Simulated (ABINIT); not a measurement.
# CdSe (F-43m): G0W0 in ABINIT against the k mesh

How does the gap of CdSe (F-43m) converge in the k mesh?

Method: PBE and many-body steps on it, plane waves, in ABINIT 10.8.3.

## 1. Set-up

The structure is cubic, space group F-43m (No. 216). Conventional cell: a = 6.141 Å, b = 6.141 Å, c = 6.141 Å, α = 90.00°, β = 90.00°, γ = 90.00°. Nearest to Cd lie 4 Se at 2.66 Å. Se has 4 Cd at 2.66 Å nearest. Farther neighbours and most contacts between anions are not listed.

As a file:

```cif
data_structure
_symmetry_space_group_name_H-M 'P 1'
_symmetry_Int_Tables_number 1
_cell_length_a 4.3420
_cell_length_b 4.3420
_cell_length_c 4.3420
_cell_angle_alpha 60.000
_cell_angle_beta 60.000
_cell_angle_gamma 60.000
_cell_volume 57.88
loop_
_atom_site_label
_atom_site_type_symbol
_atom_site_fract_x
_atom_site_fract_y
_atom_site_fract_z
_atom_site_occupancy
Cd1 Cd 0.00000 0.00000 0.00000 1
Se2 Se 0.75000 0.75000 0.75000 1
```

The cell and positions are those that the Materials Project relaxed with its own functionals (PBE, PBE+U or r2SCAN), kept fixed.

## 2. Empty states on the mesh, 4×4×4 mesh, 312 bands

This step: ABINIT 10.8.3; DFT, PBE, plane waves, norm-conserving pseudopotentials.

The sums over transitions need many empty states on a uniform mesh; this step solves for them.

run.abi

```
acell 3*1.0 Angstrom
rprim 
  -0.000000000000 3.070271198600 3.070271198600
  3.070271198600 -0.000000000000 3.070271198600
  3.070271198600 3.070271198600 -0.000000000000
ntypat 2
znucl 48 34
natom 2
typat 1 2
xred 
  0.000000000000 0.000000000000 0.000000000000
  0.750000000000 0.750000000000 0.750000000000
pp_dirpath "pseudos"
pseudos "Cd.upf, Se.upf"
ecut 47
ngkpt 4 4 4
nshiftk 1
shiftk 0 0 0
kptopt 1
chksymbreak 0
iscf -2
irdden 1
istwfk *1
nband 312
nbdbuf 28
tolwfr 1e-09
nstep 60
prtvol 0
indata_prefix "in"
outdata_prefix "out"
tmpdata_prefix "tmp"
```

Launch:

```bash
> OMP_NUM_THREADS=1 mpirun -n 8 abinit run.abi > log
```

Numbers of over 12 decimals in the logs are rounded to 6 here.

What it wrote:

```text
.Version 10.8.3 of ABINIT. v10.8.2 released Aug 2026.

 Symmetries : space group F-4 3 m (#216); Bravais cF (face-center cubic)
[... echo of the input left out ...]
== DATASET  1 ==================================================================
-   mpi_nproc: 8, omp_nthreads: 1 (-1 if OMP is not activated)

--- !DatasetInfo
iteration_state: {dtset: 1, }
dimensions: {natom: 2, nkpt: 8, mband: 312, nsppol: 1, nspinor: 1, nspden: 1, mpw: 6030, }
cutoff_energies: {ecut:  47.0, pawecutdg:  -1.0, }
[...]
5.87524    5.87605    5.87605    5.87605    5.89752    5.89752    5.89752    5.93761
   5.93761    5.93761    6.00775    6.00776    6.00777    6.02305    6.05635    6.05690
 prteigrs : prtvol=0 or 1, do not print more k-points.

== END DATASET(S) ==============================================================
================================================================================

 -outvars: echo values of variables after computation  --------
            nband         312
             nkpt           8
          spgroup         216
 [... the other variables as echoed above ...]

 Calculation completed.
```

Wall time 4.1 min (8 MPI ranks of Arm Neoverse N1, shared host); peak memory 1 GiB.

This step gave:

```
gap                                                           : 0.5475 eV
k of the valence top                                          : 0, 0, 0
k of the conduction bottom                                    : 0, 0, 0
least direct gap                                              : 0.5475 eV
k points computed                                             : 8
lowest point of the top converged band, above the valence top : 150.5195 eV
```

On this mesh the gap is 0.547 eV.

The density comes from a self-consistent run that is not shown.

## 3. Empty states on the mesh, 2×2×2 mesh, 93 bands

run.abi, as its differences from that of step 2:

```diff
@@ -15,3 +15,3 @@
 ecut 47
-ngkpt 4 4 4
+ngkpt 2 2 2
 nshiftk 1
@@ -23,4 +23,4 @@
 istwfk *1
-nband 312
-nbdbuf 28
+nband 93
+nbdbuf 8
 tolwfr 1e-09
```

Launch:

```bash
> OMP_NUM_THREADS=2 mpirun -n 3 abinit run.abi > log
```

What it wrote:

```text
.Version 10.8.3 of ABINIT. v10.8.2 released Aug 2026.

 Symmetries : space group F-4 3 m (#216); Bravais cF (face-center cubic)
[... echo of the input left out ...]
== DATASET  1 ==================================================================
-   mpi_nproc: 3, omp_nthreads: 2 (-1 if OMP is not activated)

--- !DatasetInfo
iteration_state: {dtset: 1, }
dimensions: {natom: 2, nkpt: 3, mband: 93, nsppol: 1, nspinor: 1, nspden: 1, mpw: 5996, }
cutoff_energies: {ecut:  47.0, pawecutdg:  -1.0, }
[...]
2.01750    2.14952    2.14952    2.14952    2.19970    2.19970    2.19970    2.23830
   2.23830    2.27450    2.41835    2.41835    2.41835    2.43915    2.48338    2.48338
   2.48338    2.54249    2.54250    2.54341    2.54507
 prteigrs : prtvol=0 or 1, do not print more k-points.

== END DATASET(S) ==============================================================
================================================================================

 -outvars: echo values of variables after computation  --------
            nband          93
             nkpt           3
          spgroup         216
 [... the other variables as echoed above ...]

 Calculation completed.
```

Run time: 33 s. Hardware: 3 MPI ranks; peak memory 0.26 GiB; 2.4 min of CPU time.

Numbers from this step:

| Item | Value |
| --- | --- |
| gap | 0.5475 eV |
| k of the valence top | 0, 0, 0 |
| k of the conduction bottom | 0, 0, 0 |
| least direct gap | 0.5475 eV |
| k points computed | 3 |
| lowest point of the top converged band, above the valence top | 57.0694 eV |

On this mesh the gap is 0.547 eV.

## 4. Empty states on the mesh, 6×6×6 mesh, 93 bands

run.abi, as its differences from that of step 3:

```diff
@@ -15,3 +15,3 @@
 ecut 47
-ngkpt 2 2 2
+ngkpt 6 6 6
 nshiftk 1
```

Launch:

```bash
> OMP_NUM_THREADS=1 mpirun -n 8 abinit run.abi > log
```

What it wrote:

```text
.Version 10.8.3 of ABINIT. v10.8.2 released Aug 2026.

 Symmetries : space group F-4 3 m (#216); Bravais cF (face-center cubic)
[... echo of the input left out ...]
== DATASET  1 ==================================================================
-   mpi_nproc: 8, omp_nthreads: 1 (-1 if OMP is not activated)

--- !DatasetInfo
iteration_state: {dtset: 1, }
dimensions: {natom: 2, nkpt: 16, mband: 93, nsppol: 1, nspinor: 1, nspden: 1, mpw: 6046, }
cutoff_energies: {ecut:  47.0, pawecutdg:  -1.0, }
[...]
2.01750    2.14952    2.14952    2.14952    2.19970    2.19970    2.19970    2.23830
   2.23830    2.27450    2.41835    2.41835    2.41835    2.43915    2.48338    2.48338
   2.48338    2.54249    2.54250    2.54341    2.54507
 prteigrs : prtvol=0 or 1, do not print more k-points.

== END DATASET(S) ==============================================================
================================================================================

 -outvars: echo values of variables after computation  --------
            nband          93
             nkpt          16
          spgroup         216
 [... the other variables as echoed above ...]

 Calculation completed.
```

Run time: 86 s. Hardware: 8 MPI ranks; peak memory 0.74 GiB.

Numbers from this step:

* gap: 0.5475 eV
* k of the valence top: 0, 0, 0
* k of the conduction bottom: 0, 0, 0
* least direct gap: 0.5475 eV
* k points computed: 16
* lowest point of the top converged band, above the valence top: 57.0694 eV

On this mesh the gap is 0.547 eV.

## 5. Screening, 2×2×2 mesh, 85 bands, screening to 130.6 eV

The RPA dielectric matrix is built and inverted for each q.

This step: RPA screening on PBE, plane waves, norm-conserving pseudopotentials.

run.abi, as its differences from that of step 4:

```diff
@@ -15,3 +15,3 @@
 ecut 47
-ngkpt 6 6 6
+ngkpt 2 2 2
 nshiftk 1
@@ -20,10 +20,11 @@
 chksymbreak 0
-iscf -2
-irdden 1
 istwfk *1
-nband 93
-nbdbuf 8
-tolwfr 1e-09
-nstep 60
-prtvol 0
+occopt 1
+irdwfk 1
+optdriver 3
+nband 85
+ecuteps 4.8
+inclvkb 2
+awtr 1
+symchi 1
 indata_prefix "in"
```

What it wrote:

```text
.Version 10.8.3 of ABINIT. v10.8.2 released Aug 2026.

 Symmetries : space group F-4 3 m (#216); Bravais cF (face-center cubic)
[... echo of the input left out ...]
== DATASET  1 ==================================================================
-   mpi_nproc: 8, omp_nthreads: 1 (-1 if OMP is not activated)

--- !DatasetInfo
iteration_state: {dtset: 1, }
dimensions: {natom: 2, nkpt: 3, mband: 85, nsppol: 1, nspinor: 1, nspden: 1, mpw: 5996, }
cutoff_energies: {ecut:  47.0, pawecutdg:  -1.0, }
electrons: {nelect:   3.60000000E+01, charge:   0.00000000E+00, occopt:   1.00000000E+00, tsmear:   1.00000000E-02, }

 SCREENING: Calculation of the susceptibility and dielectric matrices

 Based on a program developped by R.W. Godby, V. Olevano, G. Onida, and L. Reining.
 Incorporated in ABINIT by V. Olevano, G.-M. Rignanese, and M. Torrent.
.Using double precision arithmetic ; gwpc =  8

[... cell and pseudopotentials left out ...]
--------------------------------------------------------------------------------

 ==== K-mesh for the wavefunctions ====
 Number of points in the irreducible wedge :     3
[... list of points left out ...]
 Together with 24 symmetry operations and time-reversal symmetry
 yields     8 points in the full Brillouin Zone.

 ==== Q-mesh for the screening function ====
 Number of points in the irreducible wedge :     3
[... list of points left out ...]
 Together with 24 symmetry operations and time-reversal symmetry
 yields     8 points in the full Brillouin Zone.

 setmesh: FFT mesh size selected  =    36x   36x   36
          total number of points  =        46656

 vcoul_init : cutoff-mode = AUXILIARY_FUNCTION
 q-points for optical limit:   1
     1)      0.000010    0.000020    0.000030

- screening: taking advantage of time-reversal symmetry
- Maximum band index for partially occupied states nbvw = 18
- Remaining bands to be divided among processors   nbcw = 67
- Number of bands treated by each node ~8

 Number of electrons calculated from density =   36.0000; Expected =   36.0000
 average of density, n =  0.092161
 r_s =    1.3734
 omega_plasma =   29.2839 [eV]

 calculating chi0 at frequencies [eV] :
  1    0.000000E+00    0.000000E+00
  2    0.000000E+00    2.928387E+01

--------------------------------------------------------------------------------
  q-point number  1        q = ( 0.000000, 0.000000, 0.000000) [r.l.u.]
--------------------------------------------------------------------------------
[... chi0 elements left out ...]
 For q-point:  0.000010 0.000020 0.000030
  dielectric constant = 335.9384
  dielectric constant without local fields = 406.4720

  Average fulfillment of the sum rule on Im[epsilon] for q-point    1 :     45.15  [%]
[... wings left out ...]
  q-point number  2        q = ( 0.500000, 0.000000, 0.000000) [r.l.u.]
--------------------------------------------------------------------------------
[... chi0 elements left out ...]
  Average fulfillment of the sum rule on Im[epsilon] for q-point    2 :     52.37  [%]

 [... 1 further q-points ...]
```

Wall time 7.4 s (8 MPI ranks); peak memory 1.2 GiB; 58 s of CPU time.

This step gave:

```
ε∞ with local fields, on this mesh, along the program's q direction : 335.9
the same without local fields                                       : 406.5
plasma frequency                                                    : 29.28 eV
plane waves in the screening matrix                                 : 181
```

Local fields lower ε∞ by 17 %. The value itself is an artefact of the mesh, where one narrow direct gap carries too much weight.

## 6. 2×2×2

This step: G0W0 on PBE, plane waves, norm-conserving pseudopotentials.

run.abi, as its differences from that of step 5:

```diff
@@ -23,8 +23,15 @@
 irdwfk 1
-optdriver 3
+optdriver 4
 nband 85
+gwcalctyp 0
+ecutsigx 47
+symsigma 1
+nkptgw 1
+kptgw 
+  0.0000000000 0.0000000000 0.0000000000
+bdgw 
+  16 22
 ecuteps 4.8
-inclvkb 2
-awtr 1
-symchi 1
+irdscr 1
+ppmodel 1
 indata_prefix "in"
```

What it wrote:

```text
.Version 10.8.3 of ABINIT. v10.8.2 released Aug 2026.

 Symmetries : space group F-4 3 m (#216); Bravais cF (face-center cubic)
[... echo of the input left out ...]
== DATASET  1 ==================================================================
-   mpi_nproc: 8, omp_nthreads: 1 (-1 if OMP is not activated)

--- !DatasetInfo
iteration_state: {dtset: 1, }
dimensions: {natom: 2, nkpt: 3, mband: 85, nsppol: 1, nspinor: 1, nspden: 1, mpw: 5996, }
cutoff_energies: {ecut:  47.0, pawecutdg:  -1.0, }
electrons: {nelect:   3.60000000E+01, charge:   0.00000000E+00, occopt:   1.00000000E+00, tsmear:   1.00000000E-02, }

 SIGMA: Calculation of the GW corrections

 Based on a program developped by R.W. Godby, V. Olevano, G. Onida, and L. Reining.
 Incorporated in ABINIT by V. Olevano, G.-M. Rignanese, and M. Torrent.
.Using double precision arithmetic ; gwpc =  8

[... cell and pseudopotentials left out ...]
--------------------------------------------------------------------------------

 ==== K-mesh for the wavefunctions ====
 Number of points in the irreducible wedge :     3
[... list of points left out ...]
 Together with 24 symmetry operations and time-reversal symmetry
 yields     8 points in the full Brillouin Zone.

 ==== Q-mesh for screening function ====
 Number of points in the irreducible wedge :     3
[... list of points left out ...]
 Together with 24 symmetry operations and time-reversal symmetry
 yields     8 points in the full Brillouin Zone.

 vcoul_init : cutoff-mode = AUXILIARY_FUNCTION
 q-points for optical limit:   1
     1)      0.000010    0.000020    0.000030
 setmesh: FFT mesh size selected  =    54x   54x   54
          total number of points  =       157464

 Number of electrons calculated from density =   36.0000; Expected =   36.0000
 average of density, n =  0.092161
 r_s =    1.3734
 omega_plasma =   29.2839 [eV]

 === KS Band Gaps ===
  >>>> For spin  1
   Minimum direct gap =   0.5475 [eV], located at k-point      :   0.0000  0.0000  0.0000
   Fundamental gap    =   0.5475 [eV], Top of valence bands at :   0.0000  0.0000  0.0000
                                       Bottom of conduction at :   0.0000  0.0000  0.0000
 SIGMA fundamental parameters:
 PLASMON POLE MODEL  1
 number of plane-waves for SigmaX                 5985
 number of plane-waves for SigmaC and W            181
 number of plane-waves for wavefunctions          5985
 number of bands                                    85
 number of independent spin polarizations            1
 number of spinorial components                      1
 number of k-points in IBZ                           3
 number of q-points in IBZ                           3
 number of symmetry operations                      24
 number of k-points in BZ                            8
 number of q-points in BZ                            8
 number of frequencies for dSigma/dE                 9
 frequency step for dSigma/dE [eV]                0.25
 number of omega for Sigma on real axis              0
 max omega for Sigma on real axis  [eV]           0.00
 zcut for avoiding poles [eV]                     0.10

 EPSILON^-1 parameters (SCR file):
 dimension of the eps^-1 matrix on file            181
 dimension of the eps^-1 matrix used               181
 number of plane-waves for wavefunctions          5985
 number of bands                                    85
 number of q-points in IBZ                           3
 number of frequencies                               2
 number of real frequencies                          1
 number of imag frequencies                          1

 matrix elements of self-energy operator (all in [eV])

 Perturbative Calculation

--- !SelfEnergy_ee
iteration_state: {dtset: 1, }
kpoint     : [   0.000,    0.000,    0.000, ]
spin       : 1
KS_gap     :    0.547
QP_gap     :    1.600
Delta_QP_KS:    1.053
data: !SigmaeeData |
     Band     E0 <VxcDFT>   SigX SigC(E0)      Z dSigC/dE  Sig(E)    E-E0       E
       16   3.690 -15.412 -19.112   2.835   0.803  -0.245 -16.106  -0.694   2.996
       17   3.690 -15.412 -19.112   2.835   0.803  -0.245 -16.106  -0.694   2.996
       18   3.690 -15.412 -19.112   2.835   0.803  -0.245 -16.106  -0.694   2.996
       19   4.238 -11.336  -6.997  -3.903   0.822  -0.216 -10.977   0.358   4.596
       20   9.634 -10.099  -5.156  -4.248   0.820  -0.219  -9.529   0.570  10.204
       21   9.634 -10.099  -5.156  -4.248   0.820  -0.219  -9.529   0.570  10.204
       22   9.634 -10.099  -5.156  -4.248   0.820  -0.219  -9.529   0.570  10.204

== END DATASET(S) ==============================================================
================================================================================

 -outvars: echo values of variables after computation  --------
           etotal      0.0000000000E+00
            nband          85
             nkpt           3
          spgroup         216
 [... the other variables as echoed above ...]

 Calculation completed.
```

Elapsed: 4.8 s, on 8 MPI ranks; peak memory 0.48 GiB.

Numbers from this step:

```
G0W0 gap on the points computed              : 1.6 eV
starting gap on the mesh                     : 0.5475 eV
k of the valence top                         : 0, 0, 0
k of the conduction bottom                   : 0, 0, 0
Z at the valence top                         : 0.803
Z at the conduction bottom                   : 0.822
least direct G0W0 gap on the computed points : 1.6 eV
```

## 7. Screening, 4×4×4 mesh, 85 bands, screening to 130.6 eV

This step: RPA screening on PBE, plane waves, norm-conserving pseudopotentials.

run.abi, as its differences from that of step 6:

```diff
@@ -15,3 +15,3 @@
 ecut 47
-ngkpt 2 2 2
+ngkpt 4 4 4
 nshiftk 1
@@ -23,15 +23,8 @@
 irdwfk 1
-optdriver 4
+optdriver 3
 nband 85
-gwcalctyp 0
-ecutsigx 47
-symsigma 1
-nkptgw 1
-kptgw 
-  0.0000000000 0.0000000000 0.0000000000
-bdgw 
-  16 22
 ecuteps 4.8
-irdscr 1
-ppmodel 1
+inclvkb 2
+awtr 1
+symchi 1
 indata_prefix "in"
```

What it wrote:

```text
.Version 10.8.3 of ABINIT. v10.8.2 released Aug 2026.

 Symmetries : space group F-4 3 m (#216); Bravais cF (face-center cubic)
[... echo of the input left out ...]
== DATASET  1 ==================================================================
-   mpi_nproc: 8, omp_nthreads: 1 (-1 if OMP is not activated)

--- !DatasetInfo
iteration_state: {dtset: 1, }
dimensions: {natom: 2, nkpt: 8, mband: 85, nsppol: 1, nspinor: 1, nspden: 1, mpw: 6030, }
cutoff_energies: {ecut:  47.0, pawecutdg:  -1.0, }
electrons: {nelect:   3.60000000E+01, charge:   0.00000000E+00, occopt:   1.00000000E+00, tsmear:   1.00000000E-02, }

 SCREENING: Calculation of the susceptibility and dielectric matrices

 Based on a program developped by R.W. Godby, V. Olevano, G. Onida, and L. Reining.
 Incorporated in ABINIT by V. Olevano, G.-M. Rignanese, and M. Torrent.
.Using double precision arithmetic ; gwpc =  8

[... cell and pseudopotentials left out ...]
--------------------------------------------------------------------------------

 ==== K-mesh for the wavefunctions ====
 Number of points in the irreducible wedge :     8
[... list of points left out ...]
 Together with 24 symmetry operations and time-reversal symmetry
 yields    64 points in the full Brillouin Zone.

 ==== Q-mesh for the screening function ====
 Number of points in the irreducible wedge :     8
[... list of points left out ...]
 Together with 24 symmetry operations and time-reversal symmetry
 yields    64 points in the full Brillouin Zone.

 setmesh: FFT mesh size selected  =    36x   36x   36
          total number of points  =        46656

 vcoul_init : cutoff-mode = AUXILIARY_FUNCTION
 q-points for optical limit:   1
     1)      0.000010    0.000020    0.000030

- screening: taking advantage of time-reversal symmetry
- Maximum band index for partially occupied states nbvw = 18
- Remaining bands to be divided among processors   nbcw = 67
- Number of bands treated by each node ~8

 Number of electrons calculated from density =   36.0000; Expected =   36.0000
 average of density, n =  0.092161
 r_s =    1.3734
 omega_plasma =   29.2839 [eV]

 calculating chi0 at frequencies [eV] :
  1    0.000000E+00    0.000000E+00
  2    0.000000E+00    2.928387E+01

--------------------------------------------------------------------------------
  q-point number  1        q = ( 0.000000, 0.000000, 0.000000) [r.l.u.]
--------------------------------------------------------------------------------
[... chi0 elements left out ...]
 For q-point:  0.000010 0.000020 0.000030
  dielectric constant =  55.4621
  dielectric constant without local fields =  57.5834

  Average fulfillment of the sum rule on Im[epsilon] for q-point    1 :     45.95  [%]
[... wings left out ...]
  q-point number  2        q = ( 0.250000, 0.000000, 0.000000) [r.l.u.]
--------------------------------------------------------------------------------
[... chi0 elements left out ...]
  Average fulfillment of the sum rule on Im[epsilon] for q-point    2 :     58.34  [%]

 [... 6 further q-points ...]
```

The job ended after 58 s (8 MPI ranks; peak memory 2.2 GiB; 7.7 min of CPU time).

This step gave:

```yaml
eps_infinity_with_local_fields_on_this_mesh_along_the_program_s_q_direction: 55.46
the_same_without_local_fields: 57.58
plasma_frequency: 29.28 eV
plane_waves_in_the_screening_matrix: 181
```

(Continued in part 2 of 2.)

[Paths, hosts, dates, memory and timing lines, banners, echoed tables and standing remarks are left out of the program output.]

[Logs are printed without paths, hosts, clocks, repeated set-up lines and the standing remarks that a program may print on its own settings, such as how far it seeks lower states.]

[Runs of the session that timed out or met a known fault of the program may be left out.]

[Hosts, paths, dates, database ids (printed as entryN), source tags and the programs' standing remarks are cut or masked in the printed files.]

[G0W0 gaps are taken among the corrected bands and points alone; a level outside them can change the order at an edge.]

[Where the unnamed code stands beside ABINIT at settings called matched, ABINIT's density can come from a denser mesh and the files from another edition; pairs whose starting gaps differed by over 0.03 eV were left out, so agreement reads better than it is.]
